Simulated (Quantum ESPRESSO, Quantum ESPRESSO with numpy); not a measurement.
# Strain and the band edges of CaO (Lime), part 2 of 2

Wanted: volume and shear deformation potentials of CaO (Lime), with elastic constants from the same runs.

Quantum ESPRESSO 7.5; DFT PBE, scalar-relativistic, plane waves, PseudoDojo norm-conserving pseudopotentials, table sr-pbe-0.4.1-standard.

So far. Step 6 (Ground state of the strained cell: uniform, -1 %): The run ends at a pressure of 4.41 GPa. Step 8 (Ground state of the strained cell: along z, +1 %): The run ends at a pressure of -0.15 GPa.

### 10. Ground state of the strained cell: along z, -1 %

The opposite sign, so that central differences cancel the even orders.

The cell differs from the one that the last finished run ended in (a 3.420 → 3.386 Å, b 3.420 → 3.386 Å, α 60.2 → 59.8°, β 60.2 → 59.8°, γ 59.7 → 60.3°).

The input, scf.in:

```
&CONTROL
  calculation = 'scf'
  prefix      = 'x'
  outdir      = './tmp'
  pseudo_dir  = './pseudo'
  tprnfor     = .true.
  tstress     = .true.
/
&SYSTEM
  ibrav       = 0
  nat         = 2
  ntyp        = 2
  ecutwfc     = 84.0
  occupations = 'fixed'
  nbnd        = 10
/
&ELECTRONS
  conv_thr         = 1.0d-10
  mixing_beta      = 0.7
  electron_maxstep = 100
/
ATOMIC_SPECIES
 Ca     40.0780  Ca.upf
 O      15.9990  O.upf
CELL_PARAMETERS angstrom
     0.000000000    2.406500000    2.382435000
     2.406500000    0.000000000    2.382435000
     2.406500000    2.406500000    0.000000000
ATOMIC_POSITIONS crystal
 Ca     0.000000000   0.000000000   0.000000000
 O      0.500000000   0.500000000   0.500000000
K_POINTS automatic
 6 6 6 0 0 0
```

Started as:

```sh
> OMP_NUM_THREADS=1 mpirun -n 4 pw.x -nk 4 -in scf.in > scf.out
```

Output:

```text
[banner, memory and clock lines left out]
Program PWSCF v.7.5

     Message from routine setup:
     using ibrav=0 with symmetry is DISCOURAGED, use correct ibrav instead

     G-vector sticks info

     bravais-lattice index     =            0
     lattice parameter (alat)  =       6.3992  a.u.
     unit-cell volume          =     186.2170 (a.u.)^3
     number of atoms/cell      =            2
     number of atomic types    =            2
     number of electrons       =        16.00
[...]
atom    2 type  2   force =     0.00000000    0.00000000    0.00000000

     Total force =     0.000000     Total SCF correction =     0.000000

     Computing stress (Cartesian axis) and pressure

          total   stress  (Ry/bohr**3)                   (kbar)     P=       20.39
   0.00010144  -0.00000000   0.00000000           14.92       -0.00        0.00
  -0.00000000   0.00010144   0.00000000           -0.00       14.92        0.00
   0.00000000  -0.00000000   0.00021285            0.00       -0.00       31.31

     XML data file, charge density, pseudopotentials, collected wavefunctions
[key lines of the parts left out:]
!    total energy              =    -110.77419405 Ry
convergence has been achieved in  10 iterations
```

Elapsed: 5.3 s, on 4 MPI ranks of Arm Neoverse V1, shared host; peak memory 0.4 GiB.

The run ends at a pressure of 2.04 GPa.

### 11. Strained cell: along z, -1 %

The input, bands.in:

```
&CONTROL
  verbosity = 'high'
  calculation = 'bands'
  prefix      = 'x'
  outdir      = './tmp'
  pseudo_dir  = './pseudo'
/
&SYSTEM
  nbnd = 16
  ibrav       = 0
  nat         = 2
  ntyp        = 2
  ecutwfc     = 84.0
  occupations = 'fixed'
/
&ELECTRONS
  diago_full_acc = .true.
  diago_thr_init = 1.0d-9
  conv_thr         = 1.0d-10
  mixing_beta      = 0.7
  electron_maxstep = 100
/
ATOMIC_SPECIES
 Ca     40.0780  Ca.upf
 O      15.9990  O.upf
CELL_PARAMETERS angstrom
     0.000000000    2.406500000    2.382435000
     2.406500000    0.000000000    2.382435000
     2.406500000    2.406500000    0.000000000
ATOMIC_POSITIONS crystal
 Ca     0.000000000   0.000000000   0.000000000
 O      0.500000000   0.500000000   0.500000000
K_POINTS crystal
 4
   0.000000000  0.500000000  0.500000000 1
   0.500000000  0.000000000  0.500000000 1
   0.500000000  0.500000000  0.000000000 1
   0.000000000  0.000000000  0.000000000 1
```

Started as:

```sh
> OMP_NUM_THREADS=1 mpirun -n 4 pw.x -nk 4 -in bands.in > bands.out
```

Output:

```text
[banner, memory and clock lines left out]
Program PWSCF v.7.5

     Atomic positions and unit cell read from directory:
     ./tmp/x.save/

     Message from routine setup:
     using ibrav=0 with symmetry is DISCOURAGED, use correct ibrav instead

     G-vector sticks info

     bravais-lattice index     =            0
     lattice parameter (alat)  =       6.3992  a.u.
     unit-cell volume          =     186.2170 (a.u.)^3
     number of atoms/cell      =            2
     number of atomic types    =            2
     number of electrons       =        16.00
[...]
-29.6404 -11.1385 -10.7576 -10.7504  -7.3887   6.5431   7.4836   7.5054
    11.5282  15.9475  16.7873  17.3841  17.4549  19.1470  21.3983  25.8645

          k = 0.0000 0.7036 0.0000 (  2434 PWs)   bands (ev):

   -29.6404 -11.1385 -10.7576 -10.7504  -7.3887   6.5431   7.4836   7.5054
[...]
k = 0.0000 0.0000 0.7107 (  2426 PWs)   bands (ev):

[...]
k = 0.0000 0.0000 0.0000 (  2421 PWs)   bands (ev):

   -29.7748 -10.5303 -10.5303 -10.5238  -7.6237   7.8490   7.8490   7.8739
    12.6510  14.0876  14.0876  14.1553  15.5716  15.6679  22.9165  30.2893

     XML data file, pseudopotentials, collected wavefunctions
```

Elapsed: 1.2 s, on 4 MPI ranks; peak memory 0.4 GiB; 4.6 s of CPU time.

From the highest filled level of the list; bands 1 to 8 are filled. Levels at the listed points:

```csv
k1,k2,k3,band 6 (eV),band 7 (eV),band 8 (eV),band 9 (eV),band 10 (eV),band 11 (eV)
0,0.5,0.5,-1.331,-0.3903,-0.3685,3.654,8.074,8.913
0.5,0,0.5,-1.331,-0.3903,-0.3685,3.654,8.074,8.913
0.5,0.5,0,-1.272,-0.4059,-0.4059,3.622,8.091,8.908
0,0,0,-0.0248,-0.0248,0,4.777,6.214,6.214
```

### 12. Ground state of the strained cell: shear along [111], +1 %

A shear along [111] gives the trigonal potential and C44.

The cell differs from the one that the last finished run ended in (a 3.386 → 3.438 Å, b 3.386 → 3.438 Å, c 3.403 → 3.438 Å, α 59.8 → 58.7°, β 59.8 → 58.7°, γ 60.3 → 58.7°).

scf.in, as its differences from that of step 10:

```diff
@@ -25,5 +25,5 @@
 CELL_PARAMETERS angstrom
-     0.000000000    2.406500000    2.382435000
-     2.406500000    0.000000000    2.382435000
-     2.406500000    2.406500000    0.000000000
+     0.048130000    2.430565000    2.430565000
+     2.430565000    0.048130000    2.430565000
+     2.430565000    2.430565000    0.048130000
 ATOMIC_POSITIONS crystal
```

Started as:

```sh
> OMP_NUM_THREADS=1 mpirun -n 4 pw.x -nk 4 -in scf.in > scf.out
```

Output:

```text
[banner, memory and clock lines left out]
Program PWSCF v.7.5

     Message from routine setup:
     using ibrav=0 with symmetry is DISCOURAGED, use correct ibrav instead

     G-vector sticks info

     bravais-lattice index     =            0
     lattice parameter (alat)  =       6.4963  a.u.
     unit-cell volume          =     188.0420 (a.u.)^3
     number of atoms/cell      =            2
     number of atomic types    =            2
     number of electrons       =        16.00
[...]
atom    2 type  2   force =     0.00000000    0.00000000    0.00000000

     Total force =     0.000000     Total SCF correction =     0.000000

     Computing stress (Cartesian axis) and pressure

          total   stress  (Ry/bohr**3)                   (kbar)     P=        8.89
   0.00006045  -0.00010864  -0.00010864            8.89      -15.98      -15.98
  -0.00010864   0.00006045  -0.00010864          -15.98        8.89      -15.98
  -0.00010864  -0.00010864   0.00006045          -15.98      -15.98        8.89

     XML data file, charge density, pseudopotentials, collected wavefunctions
[key lines of the parts left out:]
!    total energy              =    -110.77384856 Ry
convergence has been achieved in  10 iterations
```

Wall time 5.2 s (4 MPI ranks); peak memory 0.4 GiB.

The run ends at a pressure of 0.89 GPa.

### 13. Strained cell: shear along [111], +1 %

bands.in, as its differences from that of step 11:

```diff
@@ -26,5 +26,5 @@
 CELL_PARAMETERS angstrom
-     0.000000000    2.406500000    2.382435000
-     2.406500000    0.000000000    2.382435000
-     2.406500000    2.406500000    0.000000000
+     0.048130000    2.430565000    2.430565000
+     2.430565000    0.048130000    2.430565000
+     2.430565000    2.430565000    0.048130000
 ATOMIC_POSITIONS crystal
```

Started as:

```sh
> OMP_NUM_THREADS=1 mpirun -n 4 pw.x -nk 4 -in bands.in > bands.out
```

Output:

```text
[banner, memory and clock lines left out]
Program PWSCF v.7.5

     Atomic positions and unit cell read from directory:
     ./tmp/x.save/

     Message from routine setup:
     using ibrav=0 with symmetry is DISCOURAGED, use correct ibrav instead

     G-vector sticks info

     bravais-lattice index     =            0
     lattice parameter (alat)  =       6.4963  a.u.
     unit-cell volume          =     188.0420 (a.u.)^3
     number of atoms/cell      =            2
     number of atomic types    =            2
     number of electrons       =        16.00
[...]
-29.7994 -11.2826 -10.9158 -10.9044  -7.4734   6.4503   7.3325   7.4255
    11.4081  15.7612  16.6067  17.2423  17.2450  18.9717  21.1827  25.4344

          k =-0.0071 0.7144-0.0071 (  2432 PWs)   bands (ev):

   -29.7994 -11.2826 -10.9158 -10.9044  -7.4734   6.4503   7.3325   7.4255
[...]
k =-0.0071-0.0071 0.7144 (  2432 PWs)   bands (ev):

[...]
k = 0.0000 0.0000 0.0000 (  2457 PWs)   bands (ev):

   -29.9298 -10.6912 -10.6879 -10.6879  -7.7113   7.6841   7.7887   7.7887
    12.4489  13.8028  14.0641  14.0641  15.4745  15.4745  22.7519  29.8508

     XML data file, pseudopotentials, collected wavefunctions
```

Elapsed: 1.3 s, on 4 MPI ranks; peak memory 0.4 GiB; 4.9 s of CPU time.

From the highest filled level of the list; bands 1 to 8 are filled. Levels at the listed points:

```csv
k1,k2,k3,band 6 (eV),band 7 (eV),band 8 (eV),band 9 (eV),band 10 (eV),band 11 (eV)
0,0.5,0.5,-1.338,-0.4562,-0.3632,3.619,7.973,8.818
0.5,0,0.5,-1.338,-0.4562,-0.3632,3.619,7.973,8.818
0.5,0.5,0,-1.338,-0.4562,-0.3632,3.619,7.973,8.818
0,0,0,-0.1046,0,0,4.66,6.014,6.275
```

### 14. Ground state of the strained cell: shear along [111], -1 %

The opposite sign, so that central differences cancel the even orders.

The cell differs from the one that the last finished run ended in (a 3.438 → 3.370 Å, b 3.438 → 3.370 Å, c 3.438 → 3.370 Å, α 58.7 → 61.3°, β 58.7 → 61.3°, γ 58.7 → 61.3°).

scf.in, as its differences from that of step 12:

```diff
@@ -25,5 +25,5 @@
 CELL_PARAMETERS angstrom
-     0.048130000    2.430565000    2.430565000
-     2.430565000    0.048130000    2.430565000
-     2.430565000    2.430565000    0.048130000
+    -0.048130000    2.382435000    2.382435000
+     2.382435000   -0.048130000    2.382435000
+     2.382435000    2.382435000   -0.048130000
 ATOMIC_POSITIONS crystal
```

Started as:

```sh
> OMP_NUM_THREADS=1 mpirun -n 4 pw.x -nk 4 -in scf.in > scf.out
```

Output:

```text
[banner, memory and clock lines left out]
Program PWSCF v.7.5

     Message from routine setup:
     using ibrav=0 with symmetry is DISCOURAGED, use correct ibrav instead

     G-vector sticks info

     bravais-lattice index     =            0
     lattice parameter (alat)  =       6.3677  a.u.
     unit-cell volume          =     188.0412 (a.u.)^3
     number of atoms/cell      =            2
     number of atomic types    =            2
     number of electrons       =        16.00
[...]
atom    2 type  2   force =    -0.00000000   -0.00000000    0.00000000

     Total force =     0.000000     Total SCF correction =     0.000000

     Computing stress (Cartesian axis) and pressure

          total   stress  (Ry/bohr**3)                   (kbar)     P=        8.89
   0.00006043   0.00009853   0.00009853            8.89       14.49       14.49
   0.00009853   0.00006043   0.00009853           14.49        8.89       14.49
   0.00009853   0.00009853   0.00006043           14.49       14.49        8.89

     XML data file, charge density, pseudopotentials, collected wavefunctions
[key lines of the parts left out:]
!    total energy              =    -110.77387876 Ry
convergence has been achieved in  12 iterations
```

Wall time 5.9 s (4 MPI ranks); peak memory 0.4 GiB; 23 s of CPU time.

The run ends at a pressure of 0.89 GPa.

### 15. Strained cell: shear along [111], -1 %

bands.in, as its differences from that of step 13:

```diff
@@ -26,5 +26,5 @@
 CELL_PARAMETERS angstrom
-     0.048130000    2.430565000    2.430565000
-     2.430565000    0.048130000    2.430565000
-     2.430565000    2.430565000    0.048130000
+    -0.048130000    2.382435000    2.382435000
+     2.382435000   -0.048130000    2.382435000
+     2.382435000    2.382435000   -0.048130000
 ATOMIC_POSITIONS crystal
```

Started as:

```sh
> OMP_NUM_THREADS=1 mpirun -n 4 pw.x -nk 4 -in bands.in > bands.out
```

Output:

```text
[banner, memory and clock lines left out]
Program PWSCF v.7.5

     Atomic positions and unit cell read from directory:
     ./tmp/x.save/

     Message from routine setup:
     using ibrav=0 with symmetry is DISCOURAGED, use correct ibrav instead

     G-vector sticks info

     bravais-lattice index     =            0
     lattice parameter (alat)  =       6.3677  a.u.
     unit-cell volume          =     188.0412 (a.u.)^3
     number of atoms/cell      =            2
     number of atomic types    =            2
     number of electrons       =        16.00
[...]
-29.7991 -11.2819 -10.9208 -10.8994  -7.4736   6.4502   7.3314   7.4262
    11.4089  15.7606  16.6065  17.2244  17.2637  18.9727  21.1830  25.4250

          k = 0.0071 0.7002 0.0071 (  2442 PWs)   bands (ev):

   -29.7991 -11.2819 -10.9208 -10.8994  -7.4736   6.4502   7.3314   7.4262
[...]
k = 0.0071 0.0071 0.7002 (  2442 PWs)   bands (ev):

[...]
k = 0.0000 0.0000 0.0000 (  2439 PWs)   bands (ev):

   -29.9295 -10.6896 -10.6896 -10.6871  -7.7114   7.7212   7.7212   7.8185
    12.4542  13.8680  13.8680  14.1920  15.4741  15.4741  22.7530  29.9781

     XML data file, pseudopotentials, collected wavefunctions
```

Run time: 1.3 s. Hardware: 4 MPI ranks; peak memory 0.4 GiB; 5 s of CPU time.

From the highest filled level of the list; bands 1 to 8 are filled. Levels at the listed points:

```csv
k1,k2,k3,band 6 (eV),band 7 (eV),band 8 (eV),band 9 (eV),band 10 (eV),band 11 (eV)
0,0.5,0.5,-1.368,-0.4871,-0.3924,3.59,7.942,8.788
0.5,0,0.5,-1.368,-0.4871,-0.3924,3.59,7.942,8.788
0.5,0.5,0,-1.368,-0.4871,-0.3924,3.59,7.942,8.788
0,0,0,-0.0973,-0.0973,0,4.636,6.05,6.05
```

### 16. Deformation potentials

Levels of different cells share no zero. Differences between bands need none; single edges are taken against the potential at the nuclei and a deep semicore band.

This step: DFT PBE, scalar-relativistic, plane waves, PseudoDojo norm-conserving pseudopotentials, table sr-pbe-0.4.1-standard (Quantum ESPRESSO with numpy post-processing).

Numbers from this step:

| Property | Result |
| --- | --- |
| bulk modulus | 109.7 GPa |
| conduction volume potential | 4.8 eV, from the deepest semicore band |
| valence volume potential | 4.593 eV, from the deepest semicore band |
| C11 | 210.6 GPa |
| C12 | 59 GPa |
| C44 | 76.2 GPa |
| shear deformation potential b | -0.778 eV (Bir-Pikus, valence band at Γ) |
| shear deformation potential d | -1.943 eV (Bir-Pikus, valence band at Γ) |
| Ξu of the X valleys | 3.158 eV, Herring-Vogt Xi_u of that conduction valley |
| effective acoustic potentials | 5.25, 5.29 eV, electrons and holes, as the scattering model takes them: the volume part, with a shear part where a uniaxial potential or b and d were obtained; below cubic symmetry the r.m.s. over the strain directions that were run, each counted once |
| volume deformation potential of the gap | 0.207 eV, dE_gap/dlnV |
| pressure coefficient of the gap | -1.9 meV/GPa |

Central differences at +-0.01; hydro per unit volume strain; trig: xy = yz = xz; mean over a degenerate set; potential at the nuclei: smooth potential under a Gaussian of 0.2 Å, mean over atoms; neither reference gives absolute potentials. Deformation, by row:

```csv
strain,band,point,kx (Å⁻¹),ky (Å⁻¹),kz (Å⁻¹),"dE/d(strain), from the electrostatic potential at the nuclei (eV)",the same from the deepest semicore band (eV),lowest branch less the mean (eV),highest branch less the mean (eV)
hydro,conduction,X,-1.305,0,0,3.38,4.8,-,-
hydro,valence,Γ,0,0,0,3.173,4.593,0,0
zz,conduction,X,-1.305,0,0,2.319,3.748,-,-
zz,conduction,X,0,0,-1.305,5.477,6.906,-,-
zz,valence,Γ,0,0,0,3.176,4.605,-1.556,0.778
trig,conduction,X,-1.305,0,0,-0.037,-0.033,-,-
trig,valence,Γ,0,0,0,0.011,0.015,-6.731,3.366
```

One per cent more volume, by uniform scaling, moves the gap of 3.66 eV by +2 meV.

### 17. Results

| Item | Value |
| --- | --- |
| bulk modulus | 109.7 GPa |
| conduction volume potential | 4.8 eV, from the deepest semicore band |
| valence volume potential | 4.593 eV, from the deepest semicore band |
| C11 | 210.6 GPa |
| C12 | 59 GPa |
| C44 | 76.2 GPa |
| shear deformation potential b | -0.778 eV (Bir-Pikus, valence band at Γ) |
| shear deformation potential d | -1.943 eV (Bir-Pikus, valence band at Γ) |
| Ξu of the X valleys | 3.158 eV, Herring-Vogt Xi_u of that conduction valley |
| effective acoustic potentials | 5.25, 5.29 eV, electrons and holes, as the scattering model takes them: the volume part, with a shear part where a uniaxial potential or b and d were obtained; below cubic symmetry the r.m.s. over the strain directions that were run, each counted once |
| volume deformation potential of the gap | 0.207 eV, dE_gap/dlnV |
| pressure coefficient of the gap | -1.9 meV/GPa |

**Reading.** The gap changes by 0.21 eV per unit of uniform volume strain, and by -2 meV per GPa of hydrostatic pressure. The gap hardly moves with uniform scaling of the cell. A stretch along a cube axis splits the equivalent conduction valleys, which repopulates them and changes the conductivity mass. Differences between bands need no reference. Shifts of a single edge depend on the reference, and neither one used here is absolute. Without spin–orbit coupling the valence top is threefold; the coupling would split off one band and change the heavy-hole masses.

[Launcher and loader lines and one remark on files are left out of these logs.]

[Logs are printed without paths, hosts, clocks, repeated set-up lines and the standing remarks that a program may print on its own settings, such as how far it seeks lower states.]

[Hosts, paths, dates, database ids (printed as entryN), source tags and the programs' standing remarks are cut or masked in the printed files.]
